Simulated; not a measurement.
# BaS (Fm-3m) at temperature and pressure, part 2 of 2

Wanted: expansion, heat capacity and stiffness of BaS along isobars.

DFT RPBE, scalar-relativistic, plane waves, PAW.

So far, principal linear expansion coefficients at 298 K (× 1e-6/K): step 6 (the quasi-harmonic study, pressure 2 GPa) 13.9.

## 8. The quasi-harmonic study, pressure 10 GPa

The study relaxes the crystal at several strains, solves the phonons on some of them and minimises the free energy at each temperature (static energy, vibrations, the electrons in a metal, and PV under a set pressure); the q-mesh sets how far the force constants reach.

Input file input.yaml:

```yaml
crystal:
  lattice:
    - [0.0, 3.0657686068, 3.0657686068]
    - [3.0657686068, 0.0, 3.0657686068]
    - [3.0657686068, 3.0657686068, 0.0]
  atoms:
    - { symbol: Ba, position: [0.0, 0.0, 0.0] }
    - { symbol: S, position: [0.5, 0.5, 0.5] }
kpoints:
  mp_grid: { grid: [8, 8, 8] }
hamiltonian:
  xc: rpbe
scf:
  occupations: { method: fixed }
output:
  eigenvalues: true
phonons:
  method: dfpt
  qmesh: [4, 4, 4]
  temperatures: { t_max: 800.0, t_step: 50 }
  thermal_expansion: { pressure: 10.0 }
```

The run is started by

```bash
dft run input.yaml --threads 4 --pin off --max-ram 8192MiB --backend cpu --events-out ev --progress --plain --runs-dir out
```

It took 7.9 min on 4 threads of Arm Neoverse V2, shared host; peak memory 1.5 GiB.

Numbers from this step:

```
pressure                                         : 9.971 GPa
volume expansion coefficient at 298 K            : 17.57 1e-6/K
C_P at 298 K                                     : 23.80 J/mol-atom/K
entropy at 298 K                                 : 36.46 J/mol-atom/K
isothermal bulk modulus at 298 K                 : 74.71 GPa
Grüneisen parameter at 298 K                     : 0.9672
volume at 298 K                                  : 28.97 Å³/atom
principal linear expansion coefficients at 298 K : 5.858, 5.858, 5.858 1e-6/K
```

Strained cells of the study; zero-point energy where phonons were solved; the pressures are stresses at a fixed cutoff and can carry an offset from the finite basis. Expansion cells, by row:

| cell | \|a\| (Å) | \|b\| (Å) | \|c\| (Å) | V (Å³/atom) | E - E_lowest (meV/atom) | pressure, compression positive (GPa) | gap (eV) | zero-point energy (meV/atom) |
| --- | --- | --- | --- | --- | --- | --- | --- | --- |
| 1 | 4.336 | 4.336 | 4.336 | 28.82 | 50.22 | 9.968 | 2.122 | - |
| 2 | 4.37 | 4.37 | 4.37 | 29.51 | 10.77 | 8.198 | 2.175 | - |
| 3 | 4.301 | 4.301 | 4.301 | 28.13 | 96.63 | 11.91 | 2.045 | - |
| 4 | 4.335 | 4.335 | 4.335 | 28.81 | 50.56 | 9.983 | 2.122 | 28.29 |
| 5 | 4.357 | 4.357 | 4.357 | 29.24 | 25.04 | 8.855 | 2.155 | 27.78 |
| 6 | 4.345 | 4.345 | 4.345 | 29.01 | 38.31 | 9.448 | 2.138 | 28.05 |
| 7 | 4.366 | 4.366 | 4.366 | 29.42 | 15.57 | 8.421 | 2.168 | 27.57 |
| 8 | 4.292 | 4.292 | 4.292 | 27.96 | 109.9 | 12.44 | 2.023 | - |
| 9 | 4.314 | 4.314 | 4.314 | 28.38 | 78.8 | 11.18 | 2.076 | - |
| 10 | 4.381 | 4.381 | 4.381 | 29.73 | 0 | 7.686 | 2.191 | - |

Quasi-harmonic; a, b, c are the run's own cell vectors. Expansion, by row:

| T (K) | a (Å) | b (Å) | c (Å) | alpha (deg) | beta (deg) | gamma (deg) | cell volume (Å³/cell) | alpha_a (1e-6/K) | alpha_b (1e-6/K) | alpha_c (1e-6/K) | alpha_V (1e-6/K) | C_P (J/mol-atom/K) | C_V (J/mol-atom/K) | S (J/mol-atom/K) | B_T (GPa) | B_S (GPa) | Grueneisen | extrapolation | fit error (1e-6/K) |
| --- | --- | --- | --- | --- | --- | --- | --- | --- | --- | --- | --- | --- | --- | --- | --- | --- | --- | --- | --- |
| 0 | 4.339 | 4.339 | 4.339 | 60 | 60 | 60 | 57.75 | 0 | 0 | 0 | 0 | 0 | 0 | 0 | 76.98 | 76.98 | - | 0 | 0 |
| 50 | 4.339 | 4.339 | 4.339 | 60 | 60 | 60 | 57.75 | 1.01 | 1.01 | 1.01 | 3.03 | 8.512 | 8.512 | 4.605 | 76.88 | 76.88 | 0.476 | 0 | 0 |
| 100 | 4.339 | 4.339 | 4.339 | 60 | 60 | 60 | 57.77 | 3.44 | 3.44 | 3.44 | 10.32 | 16.82 | 16.81 | 13.38 | 76.53 | 76.59 | 0.817 | 0 | 0 |
| 150 | 4.34 | 4.34 | 4.34 | 60 | 60 | 60 | 57.81 | 4.68 | 4.68 | 4.68 | 14.05 | 20.6 | 20.56 | 21.02 | 76.09 | 76.24 | 0.905 | 0 | 0 |
| 200 | 4.341 | 4.341 | 4.341 | 60 | 60 | 60 | 57.85 | 5.29 | 5.29 | 5.29 | 15.88 | 22.36 | 22.29 | 27.21 | 75.63 | 75.86 | 0.939 | 0 | 0.01 |
| 250 | 4.342 | 4.342 | 4.342 | 60 | 60 | 60 | 57.9 | 5.64 | 5.64 | 5.64 | 16.92 | 23.28 | 23.18 | 32.31 | 75.16 | 75.47 | 0.956 | 0 | 0.01 |
| 298.1 | 4.344 | 4.344 | 4.344 | 60 | 60 | 60 | 57.95 | 5.86 | 5.86 | 5.86 | 17.57 | 23.8 | 23.68 | 36.46 | 74.71 | 75.09 | 0.967 | 0 | 0.01 |
| 300 | 4.344 | 4.344 | 4.344 | 60 | 60 | 60 | 57.95 | 5.86 | 5.86 | 5.86 | 17.59 | 23.82 | 23.7 | 36.61 | 74.69 | 75.07 | 0.968 | 0 | 0.01 |
| 350 | 4.345 | 4.345 | 4.345 | 60 | 60 | 60 | 58 | 6.03 | 6.03 | 6.03 | 18.08 | 24.17 | 24.02 | 40.31 | 74.22 | 74.68 | 0.976 | 0 | 0.01 |
| 400 | 4.346 | 4.346 | 4.346 | 60 | 60 | 60 | 58.05 | 6.16 | 6.16 | 6.16 | 18.47 | 24.41 | 24.23 | 43.55 | 73.75 | 74.28 | 0.982 | 0 | 0.01 |
| 450 | 4.348 | 4.348 | 4.348 | 60 | 60 | 60 | 58.11 | 6.26 | 6.26 | 6.26 | 18.79 | 24.58 | 24.38 | 46.44 | 73.28 | 73.89 | 0.988 | 0 | 0.01 |
| 500 | 4.349 | 4.349 | 4.349 | 60 | 60 | 60 | 58.16 | 6.36 | 6.36 | 6.36 | 19.08 | 24.72 | 24.48 | 49.03 | 72.81 | 73.5 | 0.993 | 0 | 0.01 |
| 550 | 4.35 | 4.35 | 4.35 | 60 | 60 | 60 | 58.22 | 6.45 | 6.45 | 6.45 | 19.34 | 24.82 | 24.56 | 51.4 | 72.34 | 73.11 | 0.998 | 0 | 0.01 |
| 600 | 4.352 | 4.352 | 4.352 | 60 | 60 | 60 | 58.27 | 6.53 | 6.53 | 6.53 | 19.58 | 24.91 | 24.62 | 53.56 | 71.87 | 72.72 | 1.003 | 0 | 0.01 |
| 650 | 4.353 | 4.353 | 4.353 | 60 | 60 | 60 | 58.33 | 6.61 | 6.61 | 6.61 | 19.82 | 24.99 | 24.67 | 55.56 | 71.41 | 72.33 | 1.007 | 0 | 0.01 |
| 700 | 4.355 | 4.355 | 4.355 | 60 | 60 | 60 | 58.39 | 6.68 | 6.68 | 6.68 | 20.04 | 25.06 | 24.71 | 57.41 | 70.94 | 71.95 | 1.012 | 0 | 0.01 |
| 750 | 4.356 | 4.356 | 4.356 | 60 | 60 | 60 | 58.45 | 6.75 | 6.75 | 6.75 | 20.26 | 25.12 | 24.74 | 59.14 | 70.48 | 71.57 | 1.016 | 0 | 0.02 |
| 800 | 4.358 | 4.358 | 4.358 | 60 | 60 | 60 | 58.51 | 6.83 | 6.83 | 6.83 | 20.48 | 25.18 | 24.76 | 60.77 | 70.02 | 71.19 | 1.02 | 0 | 0.03 |

The expansion coefficient by temperature; values in 1e-6/K:

| temperature (K) | volume | principal 1 |
| --- | --- | --- |
| 0 | 0 | 0 |
| 50 | 3.03 | 1.01 |
| 100 | 10.3 | 3.44 |
| 150 | 14.1 | 4.68 |
| 200 | 15.9 | 5.29 |
| 250 | 16.9 | 5.64 |
| 298 | 17.6 | 5.86 |
| 300 | 17.6 | 5.86 |
| 350 | 18.1 | 6.03 |
| 400 | 18.5 | 6.16 |
| 450 | 18.8 | 6.26 |
| 500 | 19.1 | 6.36 |
| 550 | 19.3 | 6.45 |
| 600 | 19.6 | 6.53 |
| 650 | 19.8 | 6.61 |
| 700 | 20.0 | 6.68 |
| 750 | 20.3 | 6.75 |
| 800 | 20.5 | 6.83 |

Changing the pressure (2 → 10 GPa) takes the volume expansion at 298 K from 41.7 to 17.6 × 10⁻⁶/K and B_T from 42.5 to 74.7 GPa.

## 9. What came out

- settings of these figures: RPBE, 487.2 eV, k 8×8×8, q 4×4×4, 2 GPa
- volume expansion coefficient at 298 K: 41.70 1e-6/K
- C_P at 298 K: 24.52 J/mol-atom/K
- entropy at 298 K: 40.53 J/mol-atom/K
- isothermal bulk modulus at 298 K: 42.50 GPa
- Grüneisen parameter at 298 K: 1.476
- volume at 298 K: 33.29 Å³/atom
- principal linear expansion coefficients at 298 K: 13.9, 13.9, 13.9 1e-6/K

What this shows: Near room temperature and at 2 GPa BaS expands by 41.7 × 10⁻⁶/K in volume by RPBE, with C_P = 24.5 J/(mol K) per mole of atoms and B_T = 42.5 GPa. C_P at room temperature is 98 % of the classical 3R an atom. Going from 2 to 10 GPa changes the volume expansion at 298 K from 41.7 to 17.6 × 10⁻⁶/K; since α = γC_V/(B V), it follows the bulk modulus (42.5 → 74.7 GPa) and the Grüneisen parameter (1.5 → 0.97). The PAW files were made for PBE and are used here under another functional, for which the program regenerates the frozen cores.

[Logs are printed without paths, hosts, clocks, repeated set-up lines and the standing remarks that a program may print on its own settings, such as how far it seeks lower states.]

[Hosts, paths, dates, database ids (printed as entryN), source tags and the programs' standing remarks are cut or masked in the printed files.]

[A step with changed settings may run another functional than the one named; its input shows which.]

[Pressures of single members of a volume series are the stress at the run's cutoff; with an incomplete basis they can lie off −dE/dV of the same runs, and they are not shown converged.]
